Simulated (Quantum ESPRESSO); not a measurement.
# Simulated XPS, UPS and emission spectra of TlBr, part 14 of 17

Aim: the valence spectrum of TlBr from He I to hard X-rays, and which orbitals make each feature.

Quantum ESPRESSO 7.5; DFT, PBE, plane waves, ultrasoft GBRV pseudopotentials, scalar-relativistic (the session's first sound run).

So far. Step 10 (A coarser DOS mesh: self-consistent run): The run ends at a pressure of 0.52 GPa. Step 13 (Other settings: self-consistent run: diagonalization = …): Against step 2 (now other solver), the free energy stays within 0.05 meV an atom, the gap on the k-mesh stays at 1.86 eV and the pressure goes from 0.52 to 0.45 GPa. The two runs end at the same energy.

### Step 15. Projected DOS and spectra: diagonalization = "paro"

Level of this step: DFT, PBE, plane waves, ultrasoft GBRV pseudopotentials, scalar-relativistic; changed: diagonalization = "paro" (Quantum ESPRESSO).

projwfc.x splits the states by atom and shell, which the spectra need, since each shell has its own cross section.

projwfc.in

```
&projwfc
  prefix = 'pes'
  outdir = './tmp'
  filpdos = 'pes'
  ngauss = 0
  degauss = 0.00735
  DeltaE = 0.05
  Emin = -30.12
  Emax = 17.88
/
```

The run is started by

```bash
$ OMP_NUM_THREADS=1 mpirun -n 4 projwfc.x -nk 4 -in projwfc.in > projwfc.out
```

What it wrote:

```text
[banner, memory and clock lines left out]
Program PROJWFC v.7.5 starts

          URL

     ./tmp/pes.save/

     IMPORTANT: XC functional enforced from input :
     Exchange-correlation= PBE
                           (   1   4   3   4   0   0   0)
     Any further DFT definition will be discarded
     Please, verify this is what you really want

     G-vector sticks info

     Check: negative core charge=   -0.000005

     negative rho (up, down):  5.197E-02 0.000E+00

     Gaussian broadening (read from input): ngauss,degauss=   0    0.007350

     Calling projwave ....

  Problem Sizes
  natomwfc =           13
  nbnd     =           18
  nkstot   =           56
  npwx     =         1856
  nkb      =           36

     Atomic states used for projection
     (read from pseudopotential files):

     state #   1: atom   1 (Tl ), wfc  1 (l=2 m= 1)
     state #   2: atom   1 (Tl ), wfc  1 (l=2 m= 2)
     state #   3: atom   1 (Tl ), wfc  1 (l=2 m= 3)
     state #   4: atom   1 (Tl ), wfc  1 (l=2 m= 4)
     state #   5: atom   1 (Tl ), wfc  1 (l=2 m= 5)
     state #   6: atom   1 (Tl ), wfc  2 (l=0 m= 1)
     state #   7: atom   1 (Tl ), wfc  3 (l=1 m= 1)
     state #   8: atom   1 (Tl ), wfc  3 (l=1 m= 2)
     state #   9: atom   1 (Tl ), wfc  3 (l=1 m= 3)
     state #  10: atom   2 (Br ), wfc  1 (l=0 m= 1)
     state #  11: atom   2 (Br ), wfc  2 (l=1 m= 1)
     state #  12: atom   2 (Br ), wfc  2 (l=1 m= 2)
     state #  13: atom   2 (Br ), wfc  2 (l=1 m= 3)

 k =   0.0000000000  0.0000000000  0.0000000000
==== e(   1) =    -8.44595 eV ====
     psi = 0.922*[#  10]+0.078*[#   6]
    |psi|^2 = 1.000
==== e(   2) =    -4.81585 eV ====
     psi = 0.500*[#   1]+0.500*[#   4]
    |psi|^2 = 1.000
==== e(   3) =    -4.81585 eV ====
     psi = 0.500*[#   1]+0.500*[#   4]
    |psi|^2 = 1.000
==== e(   4) =    -4.63917 eV ====
     psi = 0.333*[#   2]+0.333*[#   3]+0.333*[#   5]
    |psi|^2 = 1.000
==== e(   5) =    -4.63917 eV ====
     psi = 0.333*[#   2]+0.333*[#   3]+0.333*[#   5]
    |psi|^2 = 1.000
==== e(   6) =    -4.63917 eV ====
     psi = 0.333*[#   2]+0.333*[#   3]+0.333*[#   5]
    |psi|^2 = 1.000
==== e(   7) =     0.63643 eV ====
     psi = 0.921*[#   6]+0.078*[#  10]
    |psi|^2 = 1.000
==== e(   8) =     3.98716 eV ====
     psi = 0.305*[#  11]+0.305*[#  12]+0.305*[#  13]+0.028*[#   7]+0.028*[#   8]
          +0.028*[#   9]
    |psi|^2 = 0.999
==== e(   9) =     3.98716 eV ====
     psi = 0.305*[#  11]+0.305*[#  12]+0.305*[#  13]+0.028*[#   7]+0.028*[#   8]
          +0.028*[#   9]
    |psi|^2 = 0.999
==== e(  10) =     3.98716 eV ====
     psi = 0.305*[#  11]+0.305*[#  12]+0.305*[#  13]+0.028*[#   7]+0.028*[#   8]
          +0.028*[#   9]
    |psi|^2 = 0.999
==== e(  11) =    12.31796 eV ====

    |psi|^2 = 0.000
==== e(  12) =    12.31796 eV ====

    |psi|^2 = 0.000
==== e(  13) =    12.51704 eV ====
     psi = 0.304*[#   7]+0.304*[#   8]+0.304*[#   9]+0.028*[#  11]+0.028*[#  12]
          +0.028*[#  13]
    |psi|^2 = 0.995
==== e(  14) =    12.51704 eV ====
     psi = 0.304*[#   7]+0.304*[#   8]+0.304*[#   9]+0.028*[#  11]+0.028*[#  12]
          +0.028*[#  13]
    |psi|^2 = 0.995
==== e(  15) =    12.51704 eV ====
     psi = 0.304*[#   7]+0.304*[#   8]+0.304*[#   9]+0.028*[#  11]+0.028*[#  12]
          +0.028*[#  13]
    |psi|^2 = 0.995
==== e(  16) =    16.44562 eV ====

    |psi|^2 = 0.001
[...]
k =   0.0000000000  0.0000000000  0.1000000000
[...]
psi = 0.901*[#  10]+0.062*[#   6]+0.012*[#   7]+0.012*[#   8]+0.012*[#   9]

[...]
psi = 0.500*[#   1]+0.500*[#   4]
[...]
psi = 0.499*[#   1]+0.499*[#   4]
[...]
psi = 0.333*[#   2]+0.333*[#   3]+0.333*[#   5]
[...]
psi = 0.333*[#   2]+0.333*[#   3]+0.333*[#   5]
[...]
psi = 0.333*[#   2]+0.333*[#   3]+0.333*[#   5]
[...]
psi = 0.871*[#   6]+0.074*[#  10]+0.015*[#  11]+0.015*[#  12]+0.015*[#  13]
          +0.003*[#   7]+0.003*[#   8]+0.003*[#   9]
[...]
psi = 0.307*[#  11]+0.307*[#  12]+0.307*[#  13]+0.026*[#   7]+0.026*[#   8]
          +0.026*[#   9]
[...]
psi = 0.307*[#  11]+0.307*[#  12]+0.307*[#  13]+0.026*[#   7]+0.026*[#   8]
          +0.026*[#   9]
[...]
psi = 0.289*[#  11]+0.289*[#  12]+0.289*[#  13]+0.033*[#   7]+0.033*[#   8]
          +0.033*[#   9]+0.024*[#   6]+0.005*[#  10]
[...]
psi = 0.229*[#   7]+0.229*[#   8]+0.229*[#   9]+0.036*[#   6]+0.025*[#  11]
          +0.025*[#  12]+0.025*[#  13]+0.015*[#  10]
[...]
psi = 0.303*[#   7]+0.303*[#   8]+0.303*[#   9]+0.026*[#  11]+0.026*[#  12]
          +0.026*[#  13]
[...]
psi = 0.303*[#   7]+0.303*[#   8]+0.303*[#   9]+0.026*[#  11]+0.026*[#  12]
          +0.026*[#  13]
[...]
psi = 0.054*[#   7]+0.054*[#   8]+0.054*[#   9]+0.007*[#   6]+0.004*[#  10]
          +0.004*[#  11]+0.004*[#  12]+0.004*[#  13]
[...]
psi = 0.002*[#   7]+0.002*[#   8]+0.002*[#   9]
[...]
psi = 0.002*[#   7]+0.002*[#   8]+0.002*[#   9]
[...]
k =   0.0000000000  0.0000000000  0.2000000000
[...]
psi = 0.868*[#  10]+0.035*[#   6]+0.032*[#   7]+0.032*[#   8]+0.032*[#   9]

[...]
psi = 0.500*[#   1]+0.500*[#   4]
[...]
psi = 0.499*[#   1]+0.499*[#   4]
[...]
psi = 0.333*[#   2]+0.333*[#   3]+0.333*[#   5]
[...]
psi = 0.333*[#   2]+0.333*[#   3]+0.333*[#   5]
[...]
psi = 0.333*[#   2]+0.333*[#   3]+0.333*[#   5]
[...]
+0.006*[#   7]+0.006*[#   8]+0.006*[#   9]
[...]
+0.020*[#   9]
[...]
+0.020*[#   9]
[...]
+0.043*[#   8]+0.043*[#   9]+0.018*[#  10]
[...]
+0.029*[#  11]+0.029*[#  12]+0.029*[#  13]
[...]
+0.020*[#  13]
[...]
+0.020*[#  13]
[...]
psi = 0.002*[#   7]+0.002*[#   8]+0.002*[#   9]
[...]
psi = 0.008*[#   7]+0.008*[#   8]+0.008*[#   9]
[...]
k =   0.0000000000  0.0000000000  0.3000000000
[...]
psi = 0.500*[#   1]+0.500*[#   4]
[...]
psi = 0.498*[#   1]+0.498*[#   4]+0.002*[#   6]
[...]
psi = 0.332*[#   2]+0.332*[#   3]+0.332*[#   5]
[...]
psi = 0.326*[#   2]+0.326*[#   3]+0.326*[#   5]+0.022*[#  10]
[...]
+0.031*[#   8]+0.031*[#   9]+0.001*[#   1]+0.001*[#   4]
[...]
psi = 0.004*[#   6]
[...]
+0.017*[#   7]+0.017*[#   8]+0.017*[#   9]+0.001*[#   1]+0.001*[#   4]

[...]
+0.017*[#   8]+0.017*[#   9]+0.009*[#  10]+0.003*[#   1]+0.003*[#   4]

[...]
+0.005*[#   9]+0.001*[#   2]+0.001*[#   3]+0.001*[#   5]
[...]
+0.017*[#   8]+0.017*[#   9]+0.003*[#   1]+0.003*[#   4]
[...]
psi = 0.498*[#   1]+0.498*[#   4]
[...]
+0.031*[#   8]+0.031*[#   9]+0.010*[#  10]+0.002*[#   1]+0.002*[#   4]

[...]
+0.006*[#   9]+0.005*[#   6]+0.001*[#   2]+0.001*[#   3]+0.001*[#   5]

[...]
psi = 0.500*[#   1]+0.500*[#   4]
[...]
+0.032*[#   8]+0.032*[#   9]+0.003*[#   1]+0.003*[#   4]
[...]
+0.002*[#   9]+0.001*[#   2]+0.001*[#   3]+0.001*[#   5]+0.001*[#  10]

[...]
+0.002*[#  10]+0.001*[#  11]+0.001*[#  12]+0.001*[#  13]
[...]
+0.002*[#  10]+0.001*[#  11]+0.001*[#  12]+0.001*[#  13]
[...]
+0.039*[#   8]+0.039*[#   9]+0.010*[#  10]+0.001*[#   1]+0.001*[#   4]

[...]
+0.041*[#   8]+0.041*[#   9]+0.002*[#   1]+0.002*[#   4]
[...]
psi = 0.499*[#   1]+0.499*[#   4]
[...]
psi = 0.002*[#   6]
[...]
psi = 0.499*[#   1]+0.499*[#   4]
[...]
+0.035*[#   8]+0.035*[#   9]+0.001*[#   1]+0.001*[#   4]
[...]
psi = 0.500*[#   1]+0.500*[#   4]
[...]
k =   0.2000000000  0.2000000000  0.3000000000
[...]
+0.026*[#   9]+0.001*[#   2]+0.001*[#   3]+0.001*[#   5]
[...]
psi = 0.004*[#   6]+0.003*[#   7]+0.003*[#   8]+0.003*[#   9]
[...]
k =   0.2000000000  0.2000000000  0.4000000000
[...]
+0.042*[#   8]+0.042*[#   9]+0.010*[#  10]+0.001*[#   1]+0.001*[#   4]

[...]
+0.008*[#   9]+0.002*[#   2]+0.002*[#   3]+0.002*[#   5]
[...]
psi = 0.003*[#   6]
[...]
k =   0.2000000000  0.2000000000 -0.5000000000
[...]
psi = 0.500*[#   1]+0.500*[#   4]
[...]
psi = 0.330*[#   2]+0.330*[#   3]+0.330*[#   5]+0.011*[#  10]
[...]
+0.043*[#   8]+0.043*[#   9]+0.002*[#   1]+0.002*[#   4]
[...]
psi = 0.319*[#   7]+0.319*[#   8]+0.319*[#   9]
[...]
psi = 0.002*[#  11]+0.002*[#  12]+0.002*[#  13]
[...]
psi = 0.003*[#   7]+0.003*[#   8]+0.003*[#   9]+0.002*[#  10]
[...]
psi = 0.003*[#   6]
[...]
psi = 0.002*[#   7]+0.002*[#   8]+0.002*[#   9]
[...]
k =   0.2000000000  0.3000000000  0.3000000000
[...]
psi = 0.330*[#   2]+0.330*[#   3]+0.330*[#   5]+0.010*[#  10]
[...]
+0.060*[#   9]+0.001*[#   2]+0.001*[#   3]+0.001*[#   5]
[...]
+0.022*[#   9]+0.003*[#   6]+0.002*[#   2]+0.002*[#   3]+0.002*[#   5]
[...]
psi = 0.002*[#   6]
[...]
psi = 0.008*[#   7]+0.008*[#   8]+0.008*[#   9]
[...]
k =   0.2000000000  0.3000000000  0.4000000000
[...]
psi = 0.329*[#   2]+0.329*[#   3]+0.329*[#   5]+0.012*[#  10]
[...]
+0.069*[#   9]+0.007*[#   6]+0.006*[#  10]
[...]
+0.006*[#   8]+0.006*[#   9]+0.002*[#   2]+0.002*[#   3]+0.002*[#   5]

[...]
+0.024*[#   8]+0.024*[#   9]+0.004*[#  10]
[...]
+0.056*[#  13]+0.010*[#  10]+0.002*[#   6]
[...]
+0.039*[#  12]+0.039*[#  13]+0.011*[#  10]
[...]
psi = 0.005*[#   7]+0.005*[#   8]+0.005*[#   9]
[...]
psi = 0.002*[#   7]+0.002*[#   8]+0.002*[#   9]
[...]
k =   0.2000000000  0.3000000000 -0.5000000000
[...]
psi = 0.329*[#   2]+0.329*[#   3]+0.329*[#   5]+0.014*[#  10]
[...]
+0.049*[#   8]+0.049*[#   9]+0.001*[#   1]+0.001*[#   4]
[...]
+0.003*[#   9]+0.002*[#   2]+0.002*[#   3]+0.002*[#   5]+0.001*[#  10]

[...]
+0.013*[#  13]
[...]
+0.002*[#  13]
[...]
psi = 0.004*[#   7]+0.004*[#   8]+0.004*[#   9]
[...]
k =   0.2000000000  0.4000000000  0.4000000000
[...]
+0.002*[#  11]+0.002*[#  12]+0.002*[#  13]+0.002*[#  10]
[...]
+0.001*[#  13]
[...]
psi = 0.328*[#   2]+0.328*[#   3]+0.328*[#   5]+0.014*[#  10]
[...]
psi = 0.499*[#   1]+0.499*[#   4]
[...]
+0.045*[#   8]+0.045*[#   9]+0.005*[#  10]
[...]
+0.074*[#   9]+0.001*[#   2]+0.001*[#   3]+0.001*[#   5]
[...]
+0.036*[#   8]+0.036*[#   9]+0.003*[#  10]
[...]
+0.006*[#   9]+0.001*[#   2]+0.001*[#   3]+0.001*[#   5]+0.001*[#  10]

[...]
+0.043*[#  13]+0.012*[#  10]
[...]
+0.070*[#  13]
[...]
+0.028*[#  12]+0.028*[#  13]+0.007*[#  10]
[...]
+0.001*[#  13]
[...]
+0.003*[#  13]
[...]
+0.004*[#  13]
[...]
psi = 0.007*[#   7]+0.007*[#   8]+0.007*[#   9]
[...]
k =   0.2000000000  0.4000000000 -0.5000000000
[...]
+0.005*[#   8]+0.005*[#   9]
[...]
+0.002*[#  13]+0.001*[#  10]
[...]
+0.001*[#  11]+0.001*[#  12]+0.001*[#  13]
[...]
psi = 0.328*[#   2]+0.328*[#   3]+0.328*[#   5]+0.016*[#  10]
[...]
psi = 0.499*[#   1]+0.499*[#   4]
[...]
psi = 0.709*[#   6]+0.055*[#  11]+0.055*[#  12]+0.055*[#  13]+0.040*[#   7]
          +0.040*[#   8]+0.040*[#   9]
    |psi|^2 = 0.998
==== e(   8) =     2.76486 eV ====
     psi = 0.253*[#  11]+0.253*[#  12]+0.253*[#  13]+0.077*[#   7]+0.077*[#   8]
          +0.077*[#   9]+0.004*[#  10]+0.001*[#   2]+0.001*[#   3]+0.001*[#   5]

    |psi|^2 = 0.999
==== e(   9) =     3.10568 eV ====
     psi = 0.241*[#   6]+0.204*[#  11]+0.204*[#  12]+0.204*[#  13]+0.047*[#   7]
          +0.047*[#   8]+0.047*[#   9]
    |psi|^2 = 0.998
==== e(  10) =     4.06273 eV ====
     psi = 0.328*[#  11]+0.328*[#  12]+0.328*[#  13]+0.002*[#   7]+0.002*[#   8]
          +0.002*[#   9]+0.001*[#   2]+0.001*[#   3]+0.001*[#   5]
    |psi|^2 = 0.994
==== e(  11) =     8.98179 eV ====
     psi = 0.273*[#   7]+0.273*[#   8]+0.273*[#   9]+0.045*[#  11]+0.045*[#  12]
          +0.045*[#  13]+0.002*[#   6]
    |psi|^2 = 0.956
==== e(  12) =     9.10735 eV ====
     psi = 0.236*[#   7]+0.236*[#   8]+0.236*[#   9]+0.077*[#  11]+0.077*[#  12]
          +0.077*[#  13]+0.010*[#  10]
    |psi|^2 = 0.948
==== e(  13) =    10.50333 eV ====
     psi = 0.282*[#   7]+0.282*[#   8]+0.282*[#   9]+0.046*[#   6]+0.023*[#  11]
          +0.023*[#  12]+0.023*[#  13]
    |psi|^2 = 0.963
==== e(  14) =    14.39742 eV ====
     psi = 0.002*[#   7]+0.002*[#   8]+0.002*[#   9]+0.001*[#  11]+0.001*[#  12]
          +0.001*[#  13]
    |psi|^2 = 0.010
==== e(  15) =    16.55289 eV ====
     psi = 0.009*[#   7]+0.009*[#   8]+0.009*[#   9]+0.004*[#  11]+
```

Run time: 1.2 s. Hardware: 4 MPI ranks of Arm Neoverse V1, shared host; 4.4 s of CPU time.

Maxima picked by a test of local sharpness, so broad peaks and shoulders can be missing; peaks within 0.45 eV of a curve's cut are left out. Valence peaks, by row:

```tsv
photon energy (eV)	binding energy (eV)	height (% of the maximum within 13 eV)	main shell	its share (%)
21.2	4.933	13.65	Br 4p	82.37
21.2	1.133	100	Br 4p	98.51
40.8	9.983	100	Tl 5d	99.97
1487	13.43	8.807	Br 4s	90.12
1487	9.983	100	Tl 5d	99.77
1487	1.133	9.294	Br 4p	92.31
8048	13.43	15.98	Br 4s	93.26
8048	9.983	100	Tl 5d	99.63
8048	4.933	6.487	Tl 6s	77.8
8048	1.133	6.521	Br 4p	71.62
```

Spectra as before, but with a recipe of its own (widths, and in some runs the light), which changes peak heights and what is resolved: Gaussian 0.6 eV, Lorentzian 0.1 eV plus 0.03 times the binding energy, linear light, analyser at 10°, Fermi edge at 300 K; some photon energies differ too.

The gap from the DOS mesh moves by 0.00 eV at most against the base run, so this change doesn't matter for them.

[end of part 14 of 17]

[Logs are printed without paths, hosts, clocks, repeated set-up lines and the standing remarks that a program may print on its own settings, such as how far it seeks lower states.]

[Hosts, paths, dates, database ids (printed as entryN), source tags and the programs' standing remarks are cut or masked in the printed files.]

[Maps of the electrostatic potential energy from the unnamed code leave out the sawtooth potential of an applied field or a dipole correction, so their vacuum need not be flat; work functions include it.]

[Peak lists hold at most the 14 tallest peaks of each spectrum; further lines can be left out.]
